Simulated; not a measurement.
# V_Al-V_O (−2) in a 80-atom cell of Al2O3 (R-3c), part 2 of 3

How does the lattice of Al2O3 (R-3c) respond to V_Al-V_O at charge −2, and which states lie at the filling edge? The model is a cell of 80 host atoms with 1 Al and 1 O taken out.

Plane-wave PAW DFT, PBEsol and LDA; relaxation and single points of a defect supercell at fixed charge in a uniform background.

So far: The structure; Relaxing the atoms, PBEsol.

## 3. Single point

Level of this step: plane-wave PAW DFT, PBEsol; single point of a charged defect supercell on the structure relaxed with PBEsol.

This run also reports how far each state near the gap is spread, and the spin density at the nuclei.

qm2_M1.point/input.yaml

```yaml
crystal:
  checkpoint: "../qm2_M1.relax.run"
  host: checkpoint
total_charge: -2
basis:
  ecutwfc: 420
  xc_grid: 2
hamiltonian:
  xc: pbesol
kpoints:
  mp_grid: { grid: [1, 1, 1], shift: [0.25, 0.25, 0.25] }
magnetization:
  spin_polarized: true
  initial_magnetization: 1
  spin_locking: { lock_magnetization: hard }
scf:
  occupations: { method: fixed }
  max_iter: 60
output:
  forces: true
  eigenvalues: true
  charged_corrections:
    epsilon: [3.3, 3.3, 3.26]
    static_epsilon: [9.72, 9.72, 11.81]
    defect_position: [0.525524, 0.35206, 0.448988]
  eigenstates: { localisation: true }
  populations: true
  efg: {}
  band_densities: [{ bands: [v1, v1] }, { bands: [c1, c1] }]
  write_density: true
  write_potential: true
  volumetric_format: npy
  elf: true
checkpoint:
  read: "../qm2_M1.relax.run"
  write: "../qm2_M1.point.run"
  compress: false
  write_wavefunctions: false
  write_every: 100000
```

Launch:

```sh
$ dft run input.yaml --threads 4 --pin off --max-ram 6594MiB --backend cpu --events-out ev --progress --plain --runs-dir out
```

Numbers of over 12 decimals in the logs are rounded to 6 here.

Log:

```text
[...]
crystal.checkpoint: the structure is that of <dir>, a `relax` run, at its step 6: its result, under pbesol at a charge of -2 e; 78 atoms read, 0 with a starting moment; crystal.structure_sha256 for this input is
[...]
Crystal: 78 atoms, lattice volume = 684.980 Å³
Basis set: ecut = 420 eV, 13367 PW (Γ), exchange–correlation on 144×144×144 points (8 copies of the dense FFT grid, shifted against one another)
Bands: 267, of which v1, the nominal top of the filled ones, is band 189 counted from 1 (188 counted from 0)
Symmetry: 1 space group operations
[...]
k-points: 1
[...]
Starting moments: Σ|m| = 1 μB on 78 of 78 sites; this step starts from the density that it was given
[...]
SCF iter   1: F=—  HF=-42716.689518 eV  |F-HF|=—  |Δ(HF+E_count)|=         —  Δρ=2.83e-7 (↑2.69e-7 ↓2.83e-7)  dr2=1.99e-9  dr2_m=1.40e-11  M=1.000 μB ∫|m|=1.030 μB  β_m=0.30  ethr=1.66e-12  ⟨swp⟩=4.0  Hψ=1262  notcnv=0
[...]
SCF iter   2: F=-42716.689518 eV  HF=-42716.689518 eV  |F-HF|=7.28e-11  |Δ(HF+E_count)|=  5.82e-11  Δρ=1.57e-7 (↑1.45e-7 ↓1.57e-7)  dr2=7.82e-10  dr2_m=8.18e-12  M=1.000 μB ∫|m|=1.030 μB  ethr=1.00e-12  ⟨swp⟩=7.0  Hψ=2150  notcnv=0
SCF 1 converged in 2 iterations: F = -42716.689518 eV  dr2 = 7.82e-10
[...]
SCF converged after 2 iterations
Magnetization: 1.0000 μB (189.0000 up, 188.0000 down)
Absolute magnetization: 1.0344 μB (∫|ρ↑−ρ↓|, with the PAW one-centre terms)
[...]
Per-site moments (μB) at R_I (Å): [(0.000116894, 0.759683), (0.000317406, 0.763110), (0.000321358, 0.765596), [... 75 left out ...]
Free energy (F): -42716.689518 eV
[...]
Internal energy: -42716.689518 eV  (E = F + TS)
E sigma→0 (E₀):  -42716.689518 eV
Fermi energy:    10.137290 (↑ 10.137290, ↓ 7.977099) eV
[...]
--- Forces (eV/Å), atoms counted from 1 ---
  atom   1  Al     0.00343787    -0.00312638    -0.00884364
  atom   2  Al     0.00266256    -0.00264723     0.00491752
  [... 12 atoms left out ...]
  atom  15  O      0.00677193    -0.00064875    -0.00608824
  [... 1 atom left out ...]
  atom  17  O      0.00509871    -0.00100454     0.00320789
  [... 1 atom left out ...]
  atom  19  O      0.00887330    -0.00029876    -0.00002018
  [... 5 atoms left out ...]
  atom  25  O      0.00093993     0.00055663    -0.00292478
  [... 14 atoms left out ...]
  atom  40  Al    -0.00612087    -0.00386532    -0.00478024
  [... 5 atoms left out ...]
  atom  46  O     -0.01531337     0.00596327     0.00043020
  [... 1 atom left out ...]
  atom  48  O     -0.00048216     0.00367983     0.00307635
  [... 2 atoms left out ...]
  atom  51  Al     0.00338727    -0.00329691    -0.00250758
  atom  52  Al     0.00404690     0.00374391    -0.00622010
  [... 8 atoms left out ...]
  atom  61  Al     0.00237309     0.00715497     0.00022210
  [... 17 atoms left out ...]
  max |Σ_I F_I| component: 7.72e-6 eV/Å
--- PAW observables at the nuclei: V_zz in 10²¹ V/m², potentials from the cell's mean, atoms counted from 1 ---
  [... 28 lines on atoms farther from the defect left out ...]
  atom  15  O  V_zz =    -4.283986   η = 0.3754   by run symmetry: allowed
            electrostatic potential = -624.083151 V   contact ρ = 2141.274014 e/Å³   contact ρ_s (e/Å³): all electrons +0.369669, valence +0.395097
  [... 2 lines on atoms farther from the defect left out ...]
  atom  17  O  V_zz =    -5.654515   η = 0.6506   by run symmetry: allowed
[...]
atom  19  O  V_zz =    -5.006077   η = 0.5900   by run symmetry: allowed
[...]
atom  25  O  V_zz =    -4.984146   η = 0.6320   by run symmetry: allowed
[...]
atom  40  Al V_zz =    +1.585582   η = 0.3861   by run symmetry: allowed
[...]
atom  46  O  V_zz =    -5.125663   η = 0.4619   by run symmetry: allowed
[...]
atom  48  O  V_zz =    -3.328066   η = 0.6622   by run symmetry: allowed
[...]
atom  51  Al V_zz =    +2.295159   η = 0.7491   by run symmetry: allowed
[...]
atom  52  Al V_zz =    +1.104811   η = 0.3308   by run symmetry: allowed
[...]
atom  61  Al V_zz =    -1.628933   η = 0.8839   by run symmetry: allowed
[...]
F Makov-Payne    = n/a  (the rows are of the electrons' constant alone; dft place-levels tells what screens the charge)
[...]
--- Band table (eV) ---
[...]
--- Löwdin populations: 78 sites ---
  site symbol       q [e]    m [muB]
     0     Al      1.7478     0.0005
     1     Al      1.7515     0.0014
  [... 12 atoms left out ...]
    14      O      6.7797     0.0256
  [... 1 atom left out ...]
    16      O      6.8276     0.0095
  [... 1 atom left out ...]
    18      O      6.8405     0.0011
  [... 5 atoms left out ...]
    24      O      6.8392     0.0018
  [... 14 atoms left out ...]
    39     Al      1.9092     0.3281
  [... 5 atoms left out ...]
    45      O      6.8359     0.0072
  [... 1 atom left out ...]
    47      O      6.7870     0.0124
  [... 2 atoms left out ...]
    50     Al      1.7857     0.1375
    51     Al      1.8477     0.1864
  [... 8 atoms left out ...]
    60     Al      1.7339     0.0003
  [... 17 atoms left out ...]
  spilling = 0.008439 (of n_electrons = 377.000000)
--- Band densities, each state counted as filled ---
  window                                       electrons  max residual (eV)  cut levels
  bands: [v1, v1]                    1.000000 + 1.000000             2.3e-5           0
  bands: [c1, c1]                    1.000000 + 1.000000             2.6e-5           0
```

Run time: 23 s. Hardware: 4 threads of Arm Neoverse V2, shared host; peak memory 2 GiB.

From eigenstates.tsv, first k-point; energies on the run's zero. The participation number counts the atoms that a state is spread over, of 78; bands count from 0.

| spin | band | energy (eV) | occupation | participation | largest share on | share |
| --- | --- | --- | --- | --- | --- | --- |
| down | 182 | 7.066 | 1.00 | 30.0 | O19 | 0.10 |
| down | 183 | 7.331 | 1.00 | 11.7 | O17 | 0.17 |
| down | 184 | 7.532 | 1.00 | 6.4 | O17 | 0.36 |
| down | 185 | 7.572 | 1.00 | 6.2 | O46 | 0.36 |
| down | 186 | 7.697 | 1.00 | 5.2 | O24 | 0.39 |
| down | 187 | 7.977 | 1.00 | 4.4 | O19 | 0.33 |
| down | 188 | 11.637 | 0.00 | 8.9 | Al40 | 0.24 |
| down | 189 | 13.775 | 0.00 | 72.4 | Al40 | 0.03 |
| down | 190 | 14.960 | 0.00 | 54.4 | Al51 | 0.07 |
| down | 191 | 15.308 | 0.00 | 12.8 | Al40 | 0.21 |
| down | 192 | 15.695 | 0.00 | 29.9 | Al52 | 0.11 |
| up | 183 | 7.319 | 1.00 | 11.8 | O17 | 0.17 |
| up | 184 | 7.521 | 1.00 | 6.5 | O17 | 0.35 |
| up | 185 | 7.562 | 1.00 | 6.8 | O46 | 0.34 |
| up | 186 | 7.693 | 1.00 | 5.1 | O24 | 0.39 |
| up | 187 | 7.973 | 1.00 | 4.4 | O19 | 0.34 |
| up | 188 | 10.137 | 1.00 | 7.7 | Al40 | 0.28 |
| up | 189 | 13.668 | 0.00 | 74.4 | Al51 | 0.02 |
| up | 190 | 14.548 | 0.00 | 8.9 | Al51 | 0.22 |
| up | 191 | 14.809 | 0.00 | 21.9 | Al52 | 0.15 |
| up | 192 | 15.364 | 0.00 | 41.3 | Al51 | 0.08 |
| up | 193 | 16.037 | 0.00 | 65.4 | O63 | 0.03 |

Under PBEsol at one point at (¼, ¼, ¼), the highest filled state is spin up, spread over 8 of 78 atoms, and the lowest empty one, 1.50 eV above it, is spin down, spread over 9 of 78 atoms.

Valence electrons by atom (Löwdin), nearest atoms first, with the excess over far atoms of the same element, which can also hold differences between inequivalent host sites (the log counts sites from 0):

| atom | distance from the centre (Å) | electrons | excess |
| --- | --- | --- | --- |
| Al51 | 2.23 | 1.786 | 0.034 |
| O17 | 2.25 | 6.828 | 0.038 |
| O46 | 2.30 | 6.836 | 0.047 |
| O25 | 2.36 | 6.839 | 0.050 |
| O19 | 2.37 | 6.841 | 0.051 |
| Al40 | 2.49 | 1.909 | 0.157 |
| O15 | 2.69 | 6.780 | -0.009 |
| Al52 | 2.74 | 1.848 | 0.096 |

The atoms' spheres hold 0.26 of the 1 μB, none over 0.04 μB.

Isotropic hyperfine couplings from the contact spin densities (Fermi contact term with core polarisation, no dipolar part), the largest:

| atom | isotope | distance from the centre (Å) | contact spin density (e/Å³) | A (MHz) |
| --- | --- | --- | --- | --- |
| Al40 | 27Al | 2.49 | 2.21 | 381.6 |
| Al52 | 27Al | 2.74 | 0.755 | 130.4 |
| Al51 | 27Al | 2.23 | 0.482 | 83.3 |
| O56 | 17O | 3.48 | 0.620 | -55.7 |
| O78 | 17O | 3.27 | 0.568 | -51.0 |
| O15 | 17O | 2.69 | 0.370 | -33.2 |
| O45 | 17O | 3.59 | 0.269 | -24.2 |
| Al31 | 27Al | 4.40 | 0.128 | 22.1 |
| Al69 | 27Al | 4.94 | 0.121 | 21.0 |
| O63 | 17O | 2.95 | 0.221 | -19.8 |

Spin density in the bc plane at fractional x = 0.526, through the centre, with atoms of O and Al within 0.45 Å of it.

Ten even steps from '_' (-0.03 × 1e-2 e/Å³) to '@' (3.21 × 1e-2 e/Å³), each cell a mean:
```
__________________________________________________________
__________________________________________________________
__________________________________________________________
__________________________________________________________
____________________....__________________________________
____--##==__________..::..________________________________
____..##%%..______::%%==..________________________________
______________....__==##::________________________________
________..::--====::____..________________________________
________::**######++--..__________________________________
________::**@@@@@@##++::..________________________________
__________==##%%%%##**==::________________________________
__________..--++****++==::..______________________________
______________..::------::..______________________________
__________________..........______________________________
__________________________________________________________
__________________________________________________________
__________________..--::__________________________________
____________________::--..________________________________
____________________..::__________________________________
__________________________________________________________
__________________________________________________________
__________________________________________________________
__________________________________________________________
```
Columns run along b (10.3 Å), rows up along c (10.3 Å). Atoms in or near the plane, at fractional coordinates: O at (0.13, 0.28), O at (0.13, 0.77), O at (0.64, 0.26), O at (0.62, 0.78), Al at (0.08, 0.08), O at (0.37, 0.21), Al at (0.08, 0.57), O at (0.37, 0.72), Al at (0.56, 0.10), O at (0.88, 0.22), Al at (0.57, 0.57), O at (0.87, 0.72).

Electrostatic potential energy in the bc plane at fractional x = 0.526, through the centre, with atoms of O and Al within 0.45 Å of it. With pseudopotentials it is smooth inside the atoms' cores, unlike the true potential.

Ten even steps from '0' (-28 eV) to '9' (15 eV), each cell a mean:
```
99887788877789999988888767889
99999888875578999999998765678
99999999876557899999999865567
88899999987666888899999886567
86347888866777873368888756777
87103788710268884016888400378
77521688830017877424888600048
55666788883004655677888862026
54556889998767644457898998777
55664689999999755645889999998
75554579999999875554688899999
98654578999999987655688788999
99887789999999999887888767889
99999999999999999999888765678
99999999999999999999999865567
88899999999999999999999887667
86347888878999996468888756777
87103788711489996104788500378
77622688720027777401688710037
65567888872005545566788872016
54556889998657556557899998767
65554689999999755655899999998
86554578899999875545788899999
98655678778999998666788788999
```
Columns run along b (10.3 Å; values clipped at the 3rd and 97th percentile), rows up along c (10.3 Å). Atoms in or near the plane, at fractional coordinates: O at (0.13, 0.28), O at (0.13, 0.77), O at (0.64, 0.26), O at (0.62, 0.78), Al at (0.08, 0.08), O at (0.37, 0.21), Al at (0.08, 0.57), O at (0.37, 0.72), Al at (0.56, 0.10), O at (0.88, 0.22), Al at (0.57, 0.57), O at (0.87, 0.72).

Valence density in the bc plane at fractional x = 0.526, through the centre, with atoms of O and Al within 0.45 Å of it. It is the smooth field of the valence electrons, not physical close to the nuclei.

Ten steps, logarithmic in the rise over the least value, from '_' (0.0 e/Å³) to '@' (6.8 e/Å³), each cell a mean:
```
____..::::--::--==++++==::..____....::::::::--==++==--::__
..__....::::::::::--==----::..........::::::::--====--::..
::::::..........::::--::::::::::::..........::::::--::::::
--====--::....::------::::::--==++==--::..::--------::::::
==**####++--::--==****++--::--++####**==::::==++****==--::
--++%%%%##++----++%%@@%%**----==##%%%%**==--==##@@@@##==--
--==**##%%**==--==##@@@@%%++----++####**==----++%%@@@@##==
--::==++**++==::::==##@@%%**==----==++++==--::--**%%%%##++
--::::--------::..::==++**++==::..::------::::::::==++++++
::......::::::........::------::......::::----::::::::----
..::....::::....__________..........::::----====--::......
....::::::::....______________....::--------==++++==::..__
__....::::::::..________________....::--::::--==++==--..__
........::::....__________________....::::::::--====--::..
::::::............__________....::..........::::::::::::::
====++==::....::::::::..____..--====--::..::::------::::--
==**####++--::--==++++--::..::==**##**==--::--++****==----
--++%%%%##++----**%%%%##++::::==**%%%%##==--==**%%@@##++--
--==**####++==--++%%@@@@%%++----++##%%%%**==--++%%@@@@##==
----==++++++--::--++%%@@%%**==::--==****++==----++%%%%%%++
--::::::------::::::==****++==::..::--====--::::::==++**++
--::....::::::--::::::::------::......::::----::::..::----
..::::::::::--======::........::::::::::::--====--::......
__..::::------==++++==::..____....::::--::--==++++==::..__
```
Columns run along b (10.3 Å), rows up along c (10.3 Å). Atoms in or near the plane, at fractional coordinates: O at (0.13, 0.28), O at (0.13, 0.77), O at (0.64, 0.26), O at (0.62, 0.78), Al at (0.08, 0.08), O at (0.37, 0.21), Al at (0.08, 0.57), O at (0.37, 0.72), Al at (0.56, 0.10), O at (0.88, 0.22), Al at (0.57, 0.57), O at (0.87, 0.72).

## 4. Single point, LDA

LDA on the same structure is run to see how far the result rests on the functional, though not on the errors that semilocal functionals share.

qm2_M1.lda/input.yaml

```yaml
crystal:
  checkpoint: "../qm2_M1.relax.run"
  host: checkpoint
total_charge: -2
basis:
  ecutwfc: 420
  xc_grid: 2
hamiltonian:
  xc: lda
kpoints:
  mp_grid: { grid: [1, 1, 1], shift: [0.25, 0.25, 0.25] }
magnetization:
  spin_polarized: true
  initial_magnetization: 1
  spin_locking: { lock_magnetization: hard }
scf:
  occupations: { method: fermi_dirac, width: 0.01 }
  max_iter: 60
output:
  forces: true
  eigenvalues: true
  charged_corrections:
    epsilon: [3.3, 3.3, 3.26]
    static_epsilon: [9.72, 9.72, 11.81]
    defect_position: [0.525524, 0.35206, 0.448988]
checkpoint:
  write: "../qm2_M1.lda.run"
  compress: false
  write_wavefunctions: false
  write_every: 100000
```

Log:

```text
[...]
Crystal: 78 atoms, lattice volume = 684.980 Å³
Basis set: ecut = 420 eV, 13367 PW (Γ), exchange–correlation on 144×144×144 points (8 copies of the dense FFT grid, shifted against one another)
Bands: 267, of which v1, the nominal top of the filled ones, is band 189 counted from 1 (188 counted from 0)
Symmetry: 1 space group operations
[...]
k-points: 1
[...]
Starting moments: Σ|m| = 1 μB on 78 of 78 sites
[...]
SCF iter   1: F=—  HF=-42125.788596 eV  |F-HF|=—  |Δ(HF+E_count)|=         —  Δρ=5.34e-2 (↑5.24e-2 ↓5.34e-2)  dr2=7.51e1  dr2_m=9.78e-2  M=1.000 μB ∫|m|=1.014 μB  β_m=0.30  ethr=3.10e-3  ⟨swp⟩=6.0  Hψ=2280  notcnv=0  defer=132
[...]
--- Forces (eV/Å), atoms counted from 1 ---
  atom   1  Al     0.00054898     0.00187728     0.08331114
  atom   2  Al    -0.00038445    -0.00113186     0.00434707
  [... 12 atoms left out ...]
  atom  15  O      0.03009201     0.01844854    -0.00031600
  [... 1 atom left out ...]
  atom  17  O      0.03650434    -0.06320754    -0.11432027
  [... 1 atom left out ...]
  atom  19  O     -0.18033497    -0.18115332     0.10060788
  [... 5 atoms left out ...]
  atom  25  O     -0.06098092     0.25102505     0.09616574
  [... 14 atoms left out ...]
  atom  40  Al     0.04613277     0.13296744     0.07710464
  [... 5 atoms left out ...]
  atom  46  O      0.01073521     0.05517249    -0.11971083
  [... 1 atom left out ...]
  atom  48  O     -0.03067265     0.01755346     0.00596600
  [... 2 atoms left out ...]
  atom  51  Al    -0.00289210    -0.09286902    -0.09612937
  atom  52  Al     0.04829146    -0.06076978     0.04892928
  [... 8 atoms left out ...]
  atom  61  Al     0.00712765    -0.08084739     0.00788108
  [... 17 atoms left out ...]
  max |Σ_I F_I| component: 1.64e-5 eV/Å
[...]
--- Band table (eV) ---
[...]
[key lines of the parts left out:]
SCF converged after 10 iterations
Magnetization: 1.0000 μB (189.0000 up, 188.0000 down)
Free energy (F): -42101.396159 eV
Fermi energy:    10.588662 (↑ 11.769675, ↓ 9.423049) eV
```

It took 27 s on 4 threads; peak memory 2 GiB; 1.7 min of CPU time.

The column dr2 measures how far the density is from self-consistency, as an energy; F and HF (Harris–Foulkes) agree once it is small.

Under LDA at one point at (¼, ¼, ¼) the largest force component on this structure is 0.25 eV/Å, so it isn't at rest in these settings. Filled and empty levels lie 1.02 eV apart, against 1.50 eV under PBEsol at the same k-points.

The largest moments in the atoms' spheres: O56 0.04, O78 0.04, Al40 0.04, O15 0.02, O63 0.02, Al52 0.02 μB.

(Part 2 of 3 ends here.)

[Logs are printed without paths, hosts, clocks, repeated set-up lines and the standing remarks that a program may print on its own settings, such as how far it seeks lower states.]

[Hosts, paths, dates, database ids (printed as entryN), source tags and the programs' standing remarks are cut or masked in the printed files.]

[A defect's name tells the site on which it was built; relaxed atoms can leave that site.]

[For some hosts the program warned that the k-mesh of the response run may be too coarse for force constants and the static dielectric constant; such warnings are not shown here.]
